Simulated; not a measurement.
# Formation energy and levels of the substitutional impurity Pb_B in AlBO3 (R-3c)

Aim: at which Fermi levels does Pb_B in AlBO3 (R-3c) change its charge? The model is a cell of 80 host atoms with 1 B taken out and 1 Pb put in.

Program: an electronic-structure code. Level of theory: place-levels on HSE06 runs: charge-transition levels and formation energies with image-charge correction and potential alignment at the atomic sites. Results are calculated unless marked as measured.

## (1) The starting structure

The cell holds 80 atoms: 16 Al, 15 B, 48 O and 1 Pb. Its edges and angles: a = 10.516 Å, b = 10.516 Å, c = 10.516 Å, α = 50.4°, β = 50.4°, γ = 50.4°. It derives from AlBO3 (space group R-3c). Nearest the centre at fractional (0.625, 0.625, 0.125): Pb63 at 0.00 Å, O26 at 1.38 Å, O45 at 1.38 Å, O80 at 1.38 Å, O79 at 2.76 Å, O68 at 2.76 Å, O67 at 2.76 Å, O28 at 2.76 Å.

Coordinates:

```xyz
80
Lattice="4.4753 2.5838 9.1583 -4.4753 2.5838 9.1583 0.0000 -5.1676 9.1583" Properties=species:S:1:pos:R:3 pbc="T T T"
Al    0.0000    0.0000    0.0000
Al    0.0000    0.0000    6.8687
B     0.0000    0.0000    3.4343
B     0.0000    0.0000   10.3030
O    -1.5468    0.0953    8.0135
O     0.8560    1.2919    8.0135
O    -0.6908    1.3872    5.7239
O     1.5468   -0.0953    5.7239
O    -0.8560   -1.2919    5.7239
O     0.6908   -1.3872    8.0135
Al    0.0000   -2.5838    4.5791
Al    0.0000   -2.5838   11.4478
B     0.0000   -2.5838    8.0135
B     0.0000   -2.5838   14.8822
O    -1.5468   -2.4885   12.5926
O     0.8560   -1.2919   12.5926
O    -0.6908   -1.1966   10.3030
O     1.5468   -2.6791   10.3030
O    -0.8560   -3.8757   10.3030
O     0.6908   -3.9711   12.5926
Al   -2.2377    1.2919    4.5791
Al   -2.2377    1.2919   11.4478
B    -2.2377    1.2919    8.0135
B    -2.2377    1.2919   14.8822
O    -3.7845    1.3872   12.5926
O    -1.3817    2.5838   12.5926
O    -2.9285    2.6791   10.3030
O    -0.6908    1.1966   10.3030
O    -3.0936    0.0000   10.3030
O    -1.5468   -0.0953   12.5926
Al   -2.2377   -1.2919    9.1583
Al   -2.2377   -1.2919   16.0270
B    -2.2377   -1.2919   12.5926
B    -2.2377   -1.2919   19.4613
O    -3.7845   -1.1966   17.1717
O    -1.3817    0.0000   17.1717
O    -2.9285    0.0953   14.8822
O    -0.6908   -1.3872   14.8822
O    -3.0936   -2.5838   14.8822
O    -1.5468   -2.6791   17.1717
Al    2.2377    1.2919    4.5791
Al    2.2377    1.2919   11.4478
B     2.2377    1.2919    8.0135
B     2.2377    1.2919   14.8822
O     0.6908    1.3872   12.5926
O     3.0936    2.5838   12.5926
O     1.5468    2.6791   10.3030
O     3.7845    1.1966   10.3030
O     1.3817    0.0000   10.3030
O     2.9285   -0.0953   12.5926
Al    2.2377   -1.2919    9.1583
Al    2.2377   -1.2919   16.0270
B     2.2377   -1.2919   12.5926
B     2.2377   -1.2919   19.4613
O     0.6908   -1.1966   17.1717
O     3.0936    0.0000   17.1717
O     1.5468    0.0953   14.8822
O     3.7845   -1.3872   14.8822
O     1.3817   -2.5838   14.8822
O     2.9285   -2.6791   17.1717
Al    0.0000    2.5838    9.1583
Al    0.0000    2.5838   16.0270
Pb    0.0000    2.5838   12.5926
B     0.0000    2.5838   19.4613
O    -1.5468    2.6791   17.1717
O     0.8560    3.8757   17.1717
O    -0.6908    3.9711   14.8822
O     1.5468    2.4885   14.8822
O    -0.8560    1.2919   14.8822
O     0.6908    1.1966   17.1717
Al    0.0000    0.0000   13.7374
Al    0.0000    0.0000   20.6061
B     0.0000    0.0000   17.1717
B     0.0000    0.0000   24.0404
O    -1.5468    0.0953   21.7509
O     0.8560    1.2919   21.7509
O    -0.6908    1.3872   19.4613
O     1.5468   -0.0953   19.4613
O    -0.8560   -1.2919   19.4613
O     0.6908   -1.3872   21.7509
```

Known beforehand: the electronic dielectric constant, (3.35, 3.35, 3.06), and the static one, (8.63, 8.63, 8.51), computed on the host (DFPT, PBEsol).

The cell's shortest repeat is 9.0 Å.

## (2) Charge states

Levels follow from differences of total energies between charge states, each relaxed by itself.

Random displacements of about 0.05 Å break the site symmetry at the start, so that the relaxation can reach a distorted minimum if there is one. Forces are taken at one point at (¼, ¼, ¼). The cell holds 1 electron more than the neutral one, with a uniform background that keeps it neutral on the whole.

One state's input; the others differ in charge, spin, start and seed, and in occupations where the table says so.

File qm1.relax/input.yaml:

```yaml
crystal:
  lattice:
    - [2.23765212, 1.29190906, 4.57913253]
    - [-2.23765212, 1.29190906, 4.57913253]
    - [0.0, -2.58381811, 4.57913253]
  atoms:
    - { symbol: Al, position: [0.0, 0.0, 0.0] }
    - { symbol: Al, position: [0.5, 0.5, 0.5] }
    - { symbol: B, position: [0.25, 0.25, 0.25] }
    - { symbol: B, position: [0.75, 0.75, 0.75] }
    - { symbol: O, position: [0.25, 0.941263, 0.558737] }
    - { symbol: O, position: [0.941263, 0.558737, 0.25] }
    - { symbol: O, position: [0.441263, 0.75, 0.058737] }
    - { symbol: O, position: [0.75, 0.058737, 0.441263] }
    - { symbol: O, position: [0.058737, 0.441263, 0.75] }
    - { symbol: O, position: [0.558737, 0.25, 0.941263] }
  supercell: [2, 2, 2]
  defects: [{ substitution: { at: 62, symbol: Pb } }]
total_charge: -1
basis:
  ecutwfc: 420
  xc_grid: 2
hamiltonian:
  xc: pbesol
kpoints:
  mp_grid: { grid: [1, 1, 1], shift: [0.25, 0.25, 0.25] }
scf:
  occupations: { method: fixed }
  max_iter: 100
output:
  forces: true
  charged_corrections:
    epsilon: [3.35, 3.35, 3.06]
    static_epsilon: [8.63, 8.63, 8.51]
    defect_position: [0.625, 0.625, 0.125]
relax:
  f_tol: 0.02
  max_steps: 60
  random_displacement: { amplitude: 0.05, seed: 9466 }
checkpoint:
  write: "../qm1.relax.run"
  compress: false
  write_wavefunctions: true
  write_every: 100000
```

On the command line:

```
> dft run input.yaml --threads 32 --pin off --max-ram 84787MiB --backend cuda --events-out ev --progress --plain --runs-dir out --max-vram 78GiB
```

Exact exchange opens the gap and lessens the self-interaction that spreads bound carriers; this run is a single point that starts from the saved hybrid relaxation.

The run of this state that the levels use, under HSE06:

File qm1.hybq/input.yaml:

```yaml
crystal:
  checkpoint: "../qm1.hrelax.run"
  host: checkpoint
total_charge: -1
basis:
  ecutwfc: 420
  xc_grid: 2
hamiltonian:
  xc: hse06
kpoints:
  mp_grid: { grid: [1, 1, 1], shift: [0.25, 0.25, 0.25] }
scf:
  occupations: { method: fixed }
  max_iter: 100
output:
  forces: true
  charged_corrections:
    epsilon: [3.35, 3.35, 3.06]
    static_epsilon: [8.63, 8.63, 8.51]
    defect_position: [0.625, 0.625, 0.125]
  eigenvalues: true
checkpoint:
  read: "../qm1.hrelax.run"
  write: "../qm1.hybq.run"
  compress: false
  write_wavefunctions: false
  write_every: 100000
```

Relaxations under PBEsol at one point at (¼, ¼, ¼); times on 1 × NVIDIA GB200 with 32 threads of Arm Neoverse V2, shared host:

```csv
charge,moment (μB),occupations,outcome,steps,largest displacement against the far atoms (Å),time
−1,0,fixed,converged,19,1.11,12 s
0,1,fixed,converged,10,0.61,9.1 s
```

Relaxations under HSE06 at the zone centre alone; times on 1 × NVIDIA GB200 with 32 threads of Arm Neoverse V2, shared host:

```csv
charge,moment (μB),occupations,outcome,steps,largest displacement against the far atoms (Å),time
−1,0,fixed,converged,6,1.11,20 s
0,1,fixed,converged,6,0.60,33 s
```

Single points under HSE06 at one point at (¼, ¼, ¼); times on 1 × NVIDIA GB200 with 32 threads of Arm Neoverse V2, shared host:

```csv
charge,moment (μB),occupations,outcome,time
−1,0,fixed,converged,6.6 s
0,1,fixed,converged,9.8 s
```

Distances (Å) from Pb63 to the nearest atoms after relaxation with HSE06:

```csv
charge,moment (μB),1.,2.,3.,4.,5.,6.
−1,0,O 2.05,O 2.06,O 2.21,O 2.49,O 2.51,O 2.58
0,1,O 2.00,O 2.00,O 2.00,O 2.52,O 2.52,O 2.52
```

## (3) Levels against the band edges, HSE06, the zone centre alone

Exact exchange opens the gap and lessens the self-interaction that spreads bound carriers; this run is a single point that starts from the saved hybrid relaxation.

qm1.hyb/input.yaml, as its differences from qm1.hybq/input.yaml of step 2:

```diff
@@ -10,3 +10,3 @@
 kpoints:
-  mp_grid: { grid: [1, 1, 1], shift: [0.25, 0.25, 0.25] }
+  mp_grid: { grid: [1, 1, 1] }
 scf:
@@ -21,5 +21,6 @@
   eigenvalues: true
+  eigenstates: { localisation: true }
 checkpoint:
   read: "../qm1.hrelax.run"
-  write: "../qm1.hybq.run"
+  write: "../qm1.hyb.run"
   compress: false
```

The job ended after 4.2 s (1 × NVIDIA GB200 with 32 threads of Arm Neoverse V2, shared host; peak memory 1.6 GiB; 15 s of CPU time).

File levels.hyb.yaml:

```yaml
host:
  run: host.hyb.run
states: [qm1.hyb.run, q0_M1.hyb.run]
geometry_from:
  qm1.hyb.run: qm1.hrelax.run
  q0_M1.hyb.run: q0_M1.hrelax.run
  host.hyb.run: host.hrelax.run
chemical_potentials:
  B:
    energy: -156.024137
    dataset: "<sha256 of the dataset>"
  Pb:
    energy: -11910.054224
    dataset: <sha256 of the dataset>
```

On the command line:

```
> dft place-levels levels.hyb.yaml -- --threads 32 --pin off --max-ram 84787MiB
```

Numbers of over 12 decimals in the logs are rounded to 6 here.

The program printed:

```text
(0/-1) 4.314 eV above the valence edge, 3.634 eV under the conduction edge
formation energy of charge 0: +10.904 eV with the Fermi level at the valence edge
formation energy of charge -1: +15.218 eV with the Fermi level at the valence edge
  edges by hse06, gap 7.948 eV; the host is sampled to repeats of 8.95 Å
[... the lines on each state left out ...]
```

It took 0.14 s on 32 threads.

Under HSE06 the gap is 7.95 eV, (0/−1) 4.31 eV.

## (4) Placing the levels, HSE06, one point at (¼, ¼, ¼)

A charged cell interacts with its images and the background, and its potential has another zero than the host's. place-levels removes the first by a point-charge model, screened by the static dielectric constant since the ions have relaxed around the charge, and the second by comparing potentials at atoms far from the defect.

The host is a run of the defect-free crystal in the same cutoffs, grids and k-points, so that basis and sampling errors cancel in part in the differences. The host is run in a cell of 10 atoms on a matching mesh. Its band edges are searched through the zone by a band path, so the gap is smaller than, or equal to, that on the mesh. Chemical potentials are energies per atom of B (alpha-rhombohedral (B12)) and Pb (fcc), run with the same functional and cutoff.

File levels.hybq.yaml:

```yaml
host:
  run: host.hybq.run
states: [qm1.hybq.run, q0_M1.hybq.run]
geometry_from:
  qm1.hybq.run: qm1.hrelax.run
  q0_M1.hybq.run: q0_M1.hrelax.run
  host.hybq.run: host.hrelax.run
chemical_potentials:
  B:
    energy: -156.024137
    dataset: "<sha256 of the dataset>"
  Pb:
    energy: -11910.054224
    dataset: <sha256 of the dataset>
```

On the command line:

```
> dft place-levels levels.hybq.yaml -- --threads 32 --pin off --max-ram 84787MiB
```

The program printed:

```text
(0/-1) 4.317 eV above the valence edge, 3.632 eV under the conduction edge
formation energy of charge 0: +10.929 eV with the Fermi level at the valence edge
formation energy of charge -1: +15.245 eV with the Fermi level at the valence edge
  edges by hse06, gap 7.948 eV; the host is sampled to repeats of 8.95 Å
  the defect's cells are sampled to repeats of 8.95 Å, like sampling
  charge 0: +0.000 eV for its dipole among its images, +0.000 omitted
  charge -1: -50164.9850 eV with its correction of -0.252 eV, at epsilon [8.63, 8.63, 8.51], aligned at sites: +0.5307 eV, mean over 41 atomic sites at or beyond 4.48 Å from the defect at [0.6250, 0.6250, 0.1250], with -0.000000 for the charge's moments and [...]
  of the host: a hybrid's levels can ripple along a path where its exchange mesh is coarse, and an extremum then takes the crest, of which none of its warnings tells: converge the edges in the exchange mesh (kpoints.mp_grid)
  of states[1] (q0_M1.hybq.run): its alignment with the host at atomic sites is doubtful: the mean over the far sites moves by +0.1087 eV from their farther parts to their nearer, more than 0.05 eV. [...]
  of states[0] (qm1.hybq.run): how wide its charge is, is not read beside other atoms or cores, and a band state would take no correction. [...]
```

Run time: 0.13 s. Hardware: 32 threads.

Under HSE06 the gap is 7.95 eV, (0/−1) 4.32 eV; the stage before (HSE06, at other k-points) gave a gap of 7.95 eV and levels within 0.00 eV of these.

Levels between the charges placed, in eV above the valence top:

```csv
,gap (eV),(0/−1)
HSE06,7.95,4.32
```

Corrections by state:

```csv
charge,moment (μB),image terms and alignment (eV),band filling (eV),ε used,"over the lowest of its charge, as the program ranks them, band filling apart (eV)"
0,1.0,0.000,-,-,0.000
−1,0.0,-0.252,-,"principal values (8.51, 8.63, 8.63)",0.000
```

From the program's caveats on the states, each cut to its opening words:

- charge 0 (1 μB): its alignment with the host at atomic sites is doubtful: the mean over the far sites moves by +0.1087 eV from their farther parts to their nearer, more than [...]
- charge 0 (1 μB): its displacements don't fall off away from the defect: farther atoms stand 0.028 Å off the host's places
- charge 0 (1 μB): flagged: stability check not made
- charge −1: how wide its charge is, is not read beside other atoms or cores, and a band state would take no correction
- charge −1: the far atoms show a dipole or second moment of the defect's charge, for which the correction takes or leaves out 0.244 eV: further moments aren't read, and [...]
- charge −1: its displacements don't fall off away from the defect: farther atoms stand 0.047 Å off the host's places

Chemical potentials of the elements' reference phases, run alike. Formation energy by charge state (elemental references; gap 7.95 eV):

```csv
charge,at valence top (eV),at conduction bottom (eV),correction included (eV)
0,10.93,10.93,0.00
−1,15.25,7.30,-0.25
```

Fermi level (eV), lowest formation energy (eV) and a bar from the least value:
```
     0.00      10.93 ##############################
     0.72      10.93 ##############################
     1.44      10.93 ##############################
     2.17      10.93 ##############################
     2.89      10.93 ##############################
     3.61      10.93 ##############################
     4.34      10.91 ##############################
     5.06      10.18 ########################
     5.78       9.46 ##################
     6.50       8.74 ############
     7.23       8.02 ######
     7.95       7.30
```

## (5) place-levels, PBE0 form with 0.308 exact exchange

PBE0 form with 0.308 exact exchange on the same structure is run to see how far the result rests on the functional.

qm1.hyb2/input.yaml, as its differences from qm1.hyb/input.yaml of step 3:

```diff
@@ -8,3 +8,3 @@
 hamiltonian:
-  xc: hse06
+  xc: { preset: pbe0, exx: 0.308 }
 kpoints:
@@ -21,6 +21,5 @@
   eigenvalues: true
-  eigenstates: { localisation: true }
 checkpoint:
   read: "../qm1.hrelax.run"
-  write: "../qm1.hyb.run"
+  write: "../qm1.hyb2.run"
   compress: false
```

It took 4.1 s on 1 × NVIDIA GB200 with 32 threads; peak memory 1.7 GiB; 13 s of CPU time.

File levels.hyb2.yaml:

```yaml
host:
  run: host.hyb2.run
states: [qm1.hyb2.run, q0_M1.hyb2.run]
geometry_from:
  qm1.hyb2.run: qm1.hrelax.run
  q0_M1.hyb2.run: q0_M1.hrelax.run
  host.hyb2.run: host.hrelax.run
```

On the command line:

```
> dft place-levels levels.hyb2.yaml -- --threads 32 --pin off --max-ram 84787MiB
```

The program printed:

```text
(0/-1) 5.127 eV above the valence edge, 4.248 eV under the conduction edge
  edges by {"exchange":"pbe","correlation":"pbe","exx":{"coeff":0.308,"omega":null}}, gap 9.376 eV; the host is sampled to repeats of 8.95 Å
[... the lines on each state left out ...]
```

It took 0.14 s on 32 threads.

Under PBE0 form with 0.308 exact exchange the gap is 9.38 eV, (0/−1) 5.13 eV; the stage before (HSE06, at other k-points) gave a gap of 7.95 eV and levels within 0.81 eV of these.

## (6) The ladder

Levels between neighbouring charges, in eV above each run's own valence top:

```csv
,gap (eV),(0/−1),GPU time a state at this stage (restarts are quicker than cold starts)
"HSE06, zone centre alone",7.95,4.31,7.2 s
"HSE06, (¼, ¼, ¼)",7.95,4.32,8.2 s
"PBE0 form with 0.308 exact exchange on HSE06 structures, zone centre alone",9.38,5.13,5.2 s
```

## (7) Results

```json
{
  "gap of the host": "7.95 eV (HSE06)",
  "level (0/minus 1)": "4.32 eV above the valence top",
  "lowest of the charges placed, just above the valence top (0.02 eV)": "0",
  "lowest of the charges placed, just below the conduction bottom (0.02 eV)": "−1",
  "lowest formation energy at mid-gap of the charges run, elemental references": "10.93 eV"
}
```

**Reading.** Of the charges placed (−1 and 0), the lowest changes at 4.32 eV (0/−1) above the valence top, in a gap of 7.95 eV. Charges above 0 and below −1 were not placed, so these runs say nothing of levels that involve them. States placed: 0 at 1 μB; −1 at 0 μB. Other spin states or structures, where not listed, weren't placed. Pb is taken at its element; compounds, which aren't counted here, bound the chemical potentials and would shift these formation energies. The program doubts the alignment of potentials for at least one state, a sign that the cell is small. Keep in mind: one k-point off the zone centre stands for the whole zone; the images are only 9.0 Å apart; where a gas molecule sets a chemical potential or the host's formation energy, its binding is uncorrected; spin–orbit coupling, which can matter with heavy atoms, is left out.

[Logs are printed without paths, hosts, clocks, repeated set-up lines and the standing remarks that a program may print on its own settings, such as how far it seeks lower states.]

[Hosts, paths, dates, database ids (printed as entryN), source tags and the programs' standing remarks are cut or masked in the printed files.]

[Where a table of states has a column of steps, it counts the stored structures, which are thinned; the runs took as many ionic steps or more.]

[A defect's name tells the site on which it was built; relaxed atoms can leave that site.]

[For some hosts the program warned that the k-mesh of the response run may be too coarse for force constants and the static dielectric constant; such warnings are not shown here.]
